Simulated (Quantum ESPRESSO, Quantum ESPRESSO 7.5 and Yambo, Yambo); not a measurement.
# CdS (Greenockite): G0W0 with Yambo, start to end

Aim: the G0W0 gap of CdS (Greenockite) on PBE, step by step.

Method: PBE and many-body steps on it, plane waves, in Quantum ESPRESSO 7.5 and Yambo 5.3.0.

**What was measured.**

- Gap 2.44 eV: direct optical gap from Tauc plot of (alpha h nu)^2; UV-Vis diffuse reflectance, Tauc plot; powder (hydrothermally grown snowflake-like CdS powder, without cocatalyst) (“Electric double layer-mediated polarization field for optimizing photogenerated carrier dynamics and thermodynamics”, 2023, pmc:10275871).

- Gap 2.5963 ± 0.0002 eV: B gap, Gamma7c-Gamma7v, natural isotopic composition; exciton reflectance; bulk crystal (natural CdS) (quoted in “Isotope dependence of band-gap energy”, 2008, arxiv:0807.2152).

- Gap 2.5809 ± 0.0002 eV: A gap, Gamma7c-Gamma9v, natural isotopic composition; exciton reflectance; bulk crystal (natural CdS) (quoted in “Isotope dependence of band-gap energy”, 2008, arxiv:0807.2152).

## Step 1: The starting structure

It takes space group P6_3mc (No. 186, hexagonal). The conventional cell has a = 4.137 Å, b = 4.137 Å, c = 6.714 Å, α = 90.00°, β = 90.00°, γ = 120.00°. Nearest to Cd lie 4 S at 2.52 to 2.53 Å. Nearest to S lie 4 Cd at 2.52 to 2.53 Å. Farther neighbours and most contacts between anions are not listed.

The cell and positions come from the Crystallography Open Database and are kept as given unless a step says otherwise.

## Step 2: Ground state

This step: Quantum ESPRESSO 7.5; DFT, PBE, plane waves, norm-conserving pseudopotentials.

The ground-state density comes first.

Contents of pw.in:

```
&control
  calculation = 'scf'
  prefix = 'x'
  outdir = 'o'
  pseudo_dir = 'pseudo'
/
&system
  ibrav = 0
  nat = 4
  ntyp = 2
  ecutwfc = 94.0
  nbnd = 32
  force_symmorphic = .true.
/
&electrons
  conv_thr = 1e-10
  electron_maxstep = 80
  mixing_beta = 0.5
/
ATOMIC_SPECIES
  Cd 112.41 Cd.upf
  S 32.06 S.upf
CELL_PARAMETERS angstrom
  4.1370000000 -0.0000000000 0.0000000000
  -2.0685000000 3.5827470955 0.0000000000
  0.0000000000 0.0000000000 6.7144000000
ATOMIC_POSITIONS crystal
  Cd 0.6666666667 0.3333333333 0.0000000000
  Cd 0.3333333333 0.6666666667 0.5000000000
  S 0.6666666667 0.3333333333 0.3750000000
  S 0.3333333333 0.6666666667 0.8750000000
K_POINTS automatic
  6 6 4 0 0 0
```

The run is started by

```bash
$ OMP_NUM_THREADS=1 mpirun -n 8 pw.x -nk 8 -in pw.in > pw.out
```

Log:

```text
Program PWSCF v.7.5 starts

     This program is part of the open-source Quantum ESPRESSO suite
     for quantum simulation of materials; please cite
         "P. Giannozzi et al., J. Phys.:Condens. Matter 21 395502 (2009);
         "P. Giannozzi et al., J. Phys.:Condens. Matter 29 465901 (2017);
         "P. Giannozzi et al., J. Chem. Phys. 152 154105 (2020);
     in publications or presentations arising from this work. More details at
     Message from routine setup:
     using ibrav=0 with symmetry is DISCOURAGED, use correct ibrav instead

     G-vector sticks info

     bravais-lattice index     =            0
     lattice parameter (alat)  =       7.8178  a.u.
     unit-cell volume          =     671.5920 (a.u.)^3
     number of atoms/cell      =            4
     number of atomic types    =            2
     number of electrons       =        52.00
     number of Kohn-Sham states=           32
     kinetic-energy cutoff     =      94.0000  Ry
     charge density cutoff     =     376.0000  Ry
     scf convergence threshold =      1.0E-10
     mixing beta               =       0.5000
     number of iterations used =            8  plain     mixing
     Exchange-correlation= PBE
                           (   1   4   3   4   0   0   0)

     celldm(1)=   7.817797  celldm(2)=   0.000000  celldm(3)=   0.000000
     celldm(4)=   0.000000  celldm(5)=   0.000000  celldm(6)=   0.000000

     crystal axes: (cart. coord. in units of alat)
               a(1) = (   1.000000  -0.000000   0.000000 )
               a(2) = (  -0.500000   0.866025   0.000000 )
               a(3) = (   0.000000   0.000000   1.623012 )

     reciprocal axes: (cart. coord. in units 2 pi/alat)
               b(1) = (  1.000000  0.577350 -0.000000 )
               b(2) = (  0.000000  1.154701 -0.000000 )
               b(3) = ( -0.000000 -0.000000  0.616138 )
     Pseudo is Norm-conserving + core correction, Zval = 20.0
     Generated using ONCVPSP code by D. R. Hamann
     Using radial grid of 1368 points,  6 beta functions with:
     Pseudo is Norm-conserving + core correction, Zval =  6.0
     Generated using ONCVPSP code by D. R. Hamann
     Using radial grid of 1146 points,  6 beta functions with:
     Cd               20.00   112.41000     Cd( 1.00)
     S                 6.00    32.06000     S ( 1.00)

      6 Sym. Ops. (no inversion) found

   Cartesian axes

     site n.     atom                  positions (alat units)
         1        Cd     tau(   1) = (   0.5000000   0.2886751   0.0000000  )
         2        Cd     tau(   2) = (  -0.0000000   0.5773503   0.8115059  )
         3        S      tau(   3) = (   0.5000000   0.2886751   0.6086294  )
         4        S      tau(   4) = (  -0.0000000   0.5773503   1.4201354  )

     number of k points=    24
                       cart. coord. in units 2pi/alat
        k(    1) = (   0.0000000   0.0000000   0.0000000), wk =   0.0138889
        k(    2) = (   0.0000000   0.0000000   0.1540346), wk =   0.0277778
        k(    3) = (   0.0000000   0.0000000  -0.3080692), wk =   0.0138889
        k(    4) = (   0.0000000   0.1924501   0.0000000), wk =   0.0833333
        k(    5) = (   0.0000000   0.1924501   0.1540346), wk =   0.0833333
        k(    6) = (   0.0000000   0.1924501  -0.3080692), wk =   0.0833333
        k(    7) = (   0.0000000   0.3849002   0.0000000), wk =   0.0833333
        k(    8) = (   0.0000000   0.3849002   0.1540346), wk =   0.0833333
        k(    9) = (   0.0000000   0.3849002  -0.3080692), wk =   0.0833333
        k(   10) = (   0.0000000  -0.5773503   0.0000000), wk =   0.0416667
     [... 12 further rows ...]
        k(   23) = (   0.0000000  -0.3849002   0.1540346), wk =   0.0833333
        k(   24) = (  -0.1666667  -0.4811252   0.1540346), wk =   0.1666667

     Dense  grid:    82519 G-vectors     FFT dimensions: (  50,  50,  80)

     Initial potential from superposition of free atoms

     starting charge      51.9994, renormalised to      52.0000
     Starting wfcs are   28 randomized atomic wfcs +    4 random wfcs

     per-process dynamical memory:    69.3 Mb

     Self-consistent Calculation

     iteration #  1     ecut=    94.00 Ry     beta= 0.50

     Threshold (ethr) on eigenvalues was too large:
     Diagonalizing with lowered threshold

     total energy              =    -745.60171768 Ry
     estimated scf accuracy    <       0.24754499 Ry

     iteration #  2     ecut=    94.00 Ry     beta= 0.50

     total energy              =    -745.66523893 Ry
     estimated scf accuracy    <       0.02233529 Ry

     iteration #  3     ecut=    94.00 Ry     beta= 0.50

     total energy              =    -745.66853675 Ry
     estimated scf accuracy    <       0.00230240 Ry

     iteration #  4     ecut=    94.00 Ry     beta= 0.50

     total energy              =    -745.66868124 Ry
     estimated scf accuracy    <       0.00011106 Ry

     iteration #  5     ecut=    94.00 Ry     beta= 0.50

     total energy              =    -745.66869384 Ry
     estimated scf accuracy    <       0.00000444 Ry

     iteration #  6     ecut=    94.00 Ry     beta= 0.50

     total energy              =    -745.66869502 Ry
     estimated scf accuracy    <       0.00000055 Ry

     iteration #  7     ecut=    94.00 Ry     beta= 0.50

     total energy              =    -745.66869510 Ry
     estimated scf accuracy    <       0.00000006 Ry

     iteration #  8     ecut=    94.00 Ry     beta= 0.50

     total energy              =    -745.66869512 Ry
     estimated scf accuracy    <       0.00000006 Ry

     iteration #  9     ecut=    94.00 Ry     beta= 0.50

     total energy              =    -745.66869513 Ry
     estimated scf accuracy    <          1.4E-10 Ry

     iteration # 10     ecut=    94.00 Ry     beta= 0.50

     total energy              =    -745.66869513 Ry
     estimated scf accuracy    <          2.6E-10 Ry

     iteration # 11     ecut=    94.00 Ry     beta= 0.50

     total energy              =    -745.66869513 Ry
     estimated scf accuracy    <          1.0E-10 Ry

     iteration # 12     ecut=    94.00 Ry     beta= 0.50

     End of self-consistent calculation

          k = 0.0000 0.0000 0.0000 ( 10251 PWs)   bands (ev):

   -94.4090 -94.4089 -55.4734 -55.4734 -55.4732 -55.4732 -55.4732 -55.4726
    -5.4127  -4.9769  -0.7634  -0.7406  -0.7406  -0.6528  -0.6528  -0.3321
    -0.3321  -0.2402  -0.2402   0.1021   2.5541   6.1680   6.1680   6.8934
     6.9368   6.9368   8.1553   9.7404  13.3999  13.3999  13.7307  14.5084

          k = 0.0000 0.0000 0.1540 ( 10281 PWs)   bands (ev):

   -94.4090 -94.4089 -55.4734 -55.4734 -55.4732 -55.4732 -55.4732 -55.4727
    -5.3474  -5.0382  -0.7313  -0.7313  -0.7175  -0.6693  -0.6693  -0.3157
    -0.3157  -0.2506  -0.2506  -0.1730   3.1745   5.8990   6.2741   6.2741
     6.8170   6.8170   9.0411   9.8150  13.2483  13.4694  13.4694  14.0380

          k = 0.0000 0.0000-0.3081 ( 10360 PWs)   bands (ev):

   -94.4090 -94.4090 -55.4734 -55.4734 -55.4734 -55.4734 -55.4729 -55.4729
    -5.1908  -5.1908  -0.7038  -0.7038  -0.7038  -0.7038  -0.5359  -0.5359
    -0.2802  -0.2802  -0.2802  -0.2802   4.4695   4.4695   6.5387   6.5387
     6.5387   6.5387   9.7996   9.7996  13.1264  13.1265  13.7494  13.7494

          k = 0.0000 0.1925 0.0000 ( 10299 PWs)   bands (ev):

     [... further k-points ...]

     highest occupied, lowest unoccupied level (ev):     6.9368    8.1553

!    total energy              =    -745.66869513 Ry
     estimated scf accuracy    <          4.7E-12 Ry

     The total energy is the sum of the following terms:
     one-electron contribution =    -500.43563064 Ry
     hartree contribution      =     261.33160663 Ry
     xc contribution           =    -109.69435103 Ry
     ewald contribution        =    -396.87032009 Ry

     convergence has been achieved in  12 iterations

     XML data file, charge density, pseudopotentials, collected wavefunctions

=------------------------------------------------------------------------------=
   JOB DONE.
=------------------------------------------------------------------------------=
```

Elapsed: 33 s, on 8 MPI ranks of Arm Neoverse V2, shared host; peak memory 1 GiB.

Numbers from this step:

| Item | Value |
| --- | --- |
| total energy | -10145.3394 eV |
| gap | 1.219 eV |
| k of the valence top | 0, 0, 0 |
| k of the conduction bottom | 0, 0, 0 |
| least direct gap | 1.219 eV |

The gap is direct, at Γ.

## Step 3: Bands along the symmetry lines

Levels along a band path, at the cheap level, show where the edges lie and whether the meshes to come will hold them.

Contents of pw.in:

```
&control
  calculation = 'bands'
  prefix = 'x'
  outdir = 'o'
  pseudo_dir = 'pseudo'
/
&system
  ibrav = 0
  nat = 4
  ntyp = 2
  ecutwfc = 94.0
  nbnd = 32
  force_symmorphic = .true.
/
&electrons
  conv_thr = 1e-9
  electron_maxstep = 80
  diago_full_acc = .true.
  diago_thr_init = 5e-6
/
ATOMIC_SPECIES
  Cd 112.41 Cd.upf
  S 32.06 S.upf
CELL_PARAMETERS angstrom
  4.1370000000 -0.0000000000 0.0000000000
  -2.0685000000 3.5827470955 0.0000000000
  0.0000000000 0.0000000000 6.7144000000
ATOMIC_POSITIONS crystal
  Cd 0.6666666667 0.3333333333 0.0000000000
  Cd 0.3333333333 0.6666666667 0.5000000000
  S 0.6666666667 0.3333333333 0.3750000000
  S 0.3333333333 0.6666666667 0.8750000000
K_POINTS crystal
  75
  0.00000000 0.00000000 0.00000000 1
  0.06250000 0.00000000 0.00000000 1
  0.12500000 0.00000000 0.00000000 1
  0.18750000 0.00000000 0.00000000 1
  0.25000000 0.00000000 0.00000000 1
  0.31250000 0.00000000 0.00000000 1
  0.37500000 0.00000000 0.00000000 1
  0.43750000 0.00000000 0.00000000 1
  0.50000000 0.00000000 0.00000000 1
  0.47916667 0.04166667 0.00000000 1
  0.45833333 0.08333333 0.00000000 1
  0.43750000 0.12500000 0.00000000 1
  0.41666666 0.16666666 0.00000000 1
  0.39583333 0.20833333 0.00000000 1
  0.37500000 0.25000000 0.00000000 1
  0.35416666 0.29166666 0.00000000 1
  0.33333333 0.33333333 0.00000000 1
  0.29166666 0.29166666 0.00000000 1
  0.25000000 0.25000000 0.00000000 1
  0.20833333 0.20833333 0.00000000 1
  0.16666666 0.16666666 0.00000000 1
  0.12500000 0.12500000 0.00000000 1
  0.08333333 0.08333333 0.00000000 1
  0.04166667 0.04166667 0.00000000 1
  0.00000000 0.00000000 0.00000000 1
  0.00000000 0.00000000 0.06250000 1
  0.00000000 0.00000000 0.12500000 1
  0.00000000 0.00000000 0.18750000 1
  0.00000000 0.00000000 0.25000000 1
  0.00000000 0.00000000 0.31250000 1
  0.00000000 0.00000000 0.37500000 1
  0.00000000 0.00000000 0.43750000 1
  0.00000000 0.00000000 0.50000000 1
  0.06250000 0.00000000 0.50000000 1
  0.12500000 0.00000000 0.50000000 1
  0.18750000 0.00000000 0.50000000 1
  0.25000000 0.00000000 0.50000000 1
  0.31250000 0.00000000 0.50000000 1
  0.37500000 0.00000000 0.50000000 1
  0.43750000 0.00000000 0.50000000 1
  0.50000000 0.00000000 0.50000000 1
  0.47916667 0.04166667 0.50000000 1
  0.45833333 0.08333333 0.50000000 1
  0.43750000 0.12500000 0.50000000 1
  0.41666666 0.16666666 0.50000000 1
  0.39583333 0.20833333 0.50000000 1
  0.37500000 0.25000000 0.50000000 1
  0.35416666 0.29166666 0.50000000 1
  0.33333333 0.33333333 0.50000000 1
  0.29166666 0.29166666 0.50000000 1
  0.25000000 0.25000000 0.50000000 1
  0.20833333 0.20833333 0.50000000 1
  0.16666666 0.16666666 0.50000000 1
  0.12500000 0.12500000 0.50000000 1
  0.08333333 0.08333333 0.50000000 1
  0.04166667 0.04166667 0.50000000 1
  0.00000000 0.00000000 0.50000000 1
  0.50000000 0.00000000 0.50000000 1
  0.50000000 0.00000000 0.43750000 1
  0.50000000 0.00000000 0.37500000 1
  0.50000000 0.00000000 0.31250000 1
  0.50000000 0.00000000 0.25000000 1
  0.50000000 0.00000000 0.18750000 1
  0.50000000 0.00000000 0.12500000 1
  0.50000000 0.00000000 0.06250000 1
  0.50000000 0.00000000 0.00000000 1
  0.33333333 0.33333333 0.50000000 1
  0.33333333 0.33333333 0.43750000 1
  0.33333333 0.33333333 0.37500000 1
  0.33333333 0.33333333 0.31250000 1
  0.33333333 0.33333333 0.25000000 1
  0.33333333 0.33333333 0.18750000 1
  0.33333333 0.33333333 0.12500000 1
  0.33333333 0.33333333 0.06250000 1
  0.33333333 0.33333333 0.00000000 1
```

Log:

```text
[banner, memory and clock lines left out]
Program PWSCF v.7.5 starts

     Atomic positions and unit cell read from directory:
     o/x.save/

     Message from routine setup:
     using ibrav=0 with symmetry is DISCOURAGED, use correct ibrav instead

     G-vector sticks info

     bravais-lattice index     =            0
     lattice parameter (alat)  =       7.8178  a.u.
     unit-cell volume          =     671.5920 (a.u.)^3
     number of atoms/cell      =            4
     number of atomic types    =            2
     number of electrons       =        52.00
     number of Kohn-Sham states=           32
     kinetic-energy cutoff     =      94.0000  Ry
     charge density cutoff     =     376.0000  Ry
     Exchange-correlation= PBE
                           (   1   4   3   4   0   0   0)

     celldm(1)=   7.817797  celldm(2)=   0.000000  celldm(3)=   0.000000
     celldm(4)=   0.000000  celldm(5)=   0.000000  celldm(6)=   0.000000

     crystal axes: (cart. coord. in units of alat)
               a(1) = (   1.000000  -0.000000   0.000000 )
               a(2) = (  -0.500000   0.866025   0.000000 )
               a(3) = (   0.000000   0.000000   1.623012 )

     reciprocal axes: (cart. coord. in units 2 pi/alat)
               b(1) = (  1.000000  0.577350 -0.000000 )
               b(2) = (  0.000000  1.154701 -0.000000 )
               b(3) = ( -0.000000 -0.000000  0.616138 )
     Pseudo is Norm-conserving + core correction, Zval = 20.0
     Generated using ONCVPSP code by D. R. Hamann
     Using radial grid of 1368 points,  6 beta functions with:
     Pseudo is Norm-conserving + core correction, Zval =  6.0
     Generated using ONCVPSP code by D. R. Hamann
     Using radial grid of 1146 points,  6 beta functions with:
     Cd               20.00   112.41000     Cd( 1.00)
     S                 6.00    32.06000     S ( 1.00)

      6 Sym. Ops. (no inversion) found

   Cartesian axes

     site n.     atom                  positions (alat units)
         1        Cd     tau(   1) = (   0.5000000   0.2886751   0.0000000  )
         2        Cd     tau(   2) = (  -0.0000000   0.5773503   0.8115059  )
         3        S      tau(   3) = (   0.5000000   0.2886751   0.6086294  )
         4        S      tau(   4) = (  -0.0000000   0.5773503   1.4201354  )

     number of k points=    75
                       cart. coord. in units 2pi/alat
        k(    1) = (   0.0000000   0.0000000   0.0000000), wk =   0.0266667
        k(    2) = (   0.0625000   0.0360844   0.0000000), wk =   0.0266667
        k(    3) = (   0.1250000   0.0721688   0.0000000), wk =   0.0266667
[...]
[... 63 further rows ...]
        k(   74) = (   0.3333333   0.5773503   0.0385087), wk =   0.0266667
        k(   75) = (   0.3333333   0.5773503   0.0000000), wk =   0.0266667

     Dense  grid:    82519 G-vectors     FFT dimensions: (  50,  50,  80)

     The potential is recalculated from file :
     o/x.save/charge-density

     Starting wfcs are   28 randomized atomic wfcs +    4 random wfcs

     Band Structure Calculation

     End of band structure calculation

          k = 0.0000 0.0000 0.0000 ( 10251 PWs)   bands (ev):

   -94.4090 -94.4090 -55.4734 -55.4734 -55.4733 -55.4733 -55.4732 -55.4726
    -5.4127  -4.9769  -0.7634  -0.7406  -0.7406  -0.6528  -0.6528  -0.3321
    -0.3321  -0.2403  -0.2403   0.1021   2.5541   6.1680   6.1680   6.8934
[...]
k = 0.0625 0.0361 0.0000 ( 10277 PWs)   bands (ev):

[...]
k = 0.1250 0.0722 0.0000 ( 10279 PWs)   bands (ev):

[...]
k = 0.3333 0.5774 0.0385 ( 10365 PWs)   bands (ev):

[...]
k = 0.3333 0.5774 0.0000 ( 10374 PWs)   bands (ev):

[...]
-0.3134  -0.2552   0.2380   0.2380   3.2662   3.2662   3.8492   5.0814
     5.0814   5.3223  11.5747  12.0445  12.0445  14.0947  14.3653  14.3653

     XML data file, pseudopotentials, collected wavefunctions
```

Run time: 27 s. Hardware: 8 MPI ranks; peak memory 0.81 GiB.

This step gave:

```yaml
gap: 1.219 eV
k_of_the_valence_top: 0, 0, 0
k_of_the_conduction_bottom: 0, 0, 0
least_direct_gap: 1.219 eV
```

The gap is 1.219 eV, as in the run before at this level.

The electronic bands at the labelled points (eV, zero at the top of the highest filled band):

```csv
point,band 23,band 24,band 25,band 26,band 27,band 28,band 29,band 30
Γ,-0.77,-0.04,0.00,0.00,1.22,2.80,6.46,6.46
halfway,-1.93,-1.37,-0.50,-0.37,2.99,4.01,5.50,6.41
M,-2.65,-1.88,-1.30,-0.74,3.73,3.89,5.11,6.41
halfway,-2.70,-2.18,-1.45,-1.20,4.34,4.71,4.93,6.46
K,-3.09,-1.86,-1.86,-1.61,4.64,5.11,5.11,7.16
halfway,-2.37,-1.66,-0.66,-0.62,3.42,4.54,5.56,5.80
Γ,-0.77,-0.04,0.00,0.00,1.22,2.80,6.46,6.46
halfway,-0.66,-0.66,-0.12,-0.12,2.10,2.88,6.31,6.53
A,-0.40,-0.40,-0.40,-0.40,2.86,2.86,6.19,6.19
halfway,-1.33,-1.33,-0.89,-0.89,3.83,3.83,5.42,5.42
L,-1.34,-1.34,-1.33,-1.33,3.49,3.49,5.39,5.39
halfway,-1.95,-1.95,-1.17,-1.17,4.02,4.02,5.73,5.73
H,-2.41,-2.41,-1.12,-1.12,4.41,4.41,6.10,6.10
halfway,-1.35,-1.35,-1.19,-1.19,4.16,4.16,5.42,5.42
A,-0.40,-0.40,-0.40,-0.40,2.86,2.86,6.19,6.19
jump to L,-1.34,-1.34,-1.33,-1.33,3.49,3.49,5.39,5.39
halfway,-2.14,-1.72,-1.12,-0.92,3.33,3.92,5.59,5.64
M,-2.65,-1.88,-1.30,-0.74,3.73,3.89,5.11,6.41
jump to H,-2.41,-2.41,-1.12,-1.12,4.41,4.41,6.10,6.10
halfway,-2.90,-1.87,-1.48,-1.48,4.80,4.80,5.08,6.75
K,-3.09,-1.86,-1.86,-1.61,4.64,5.11,5.11,7.16
```

(Part 1 of 3 ends here.)

[Paths, hosts, dates, memory and timing lines, banners, echoed tables and standing remarks are left out of the program output.]

[Logs are printed without paths, hosts, clocks, repeated set-up lines and the standing remarks that a program may print on its own settings, such as how far it seeks lower states.]

[Runs of the session that timed out or met a known fault of the program may be left out.]

[Hosts, paths, dates, database ids (printed as entryN), source tags and the programs' standing remarks are cut or masked in the printed files.]
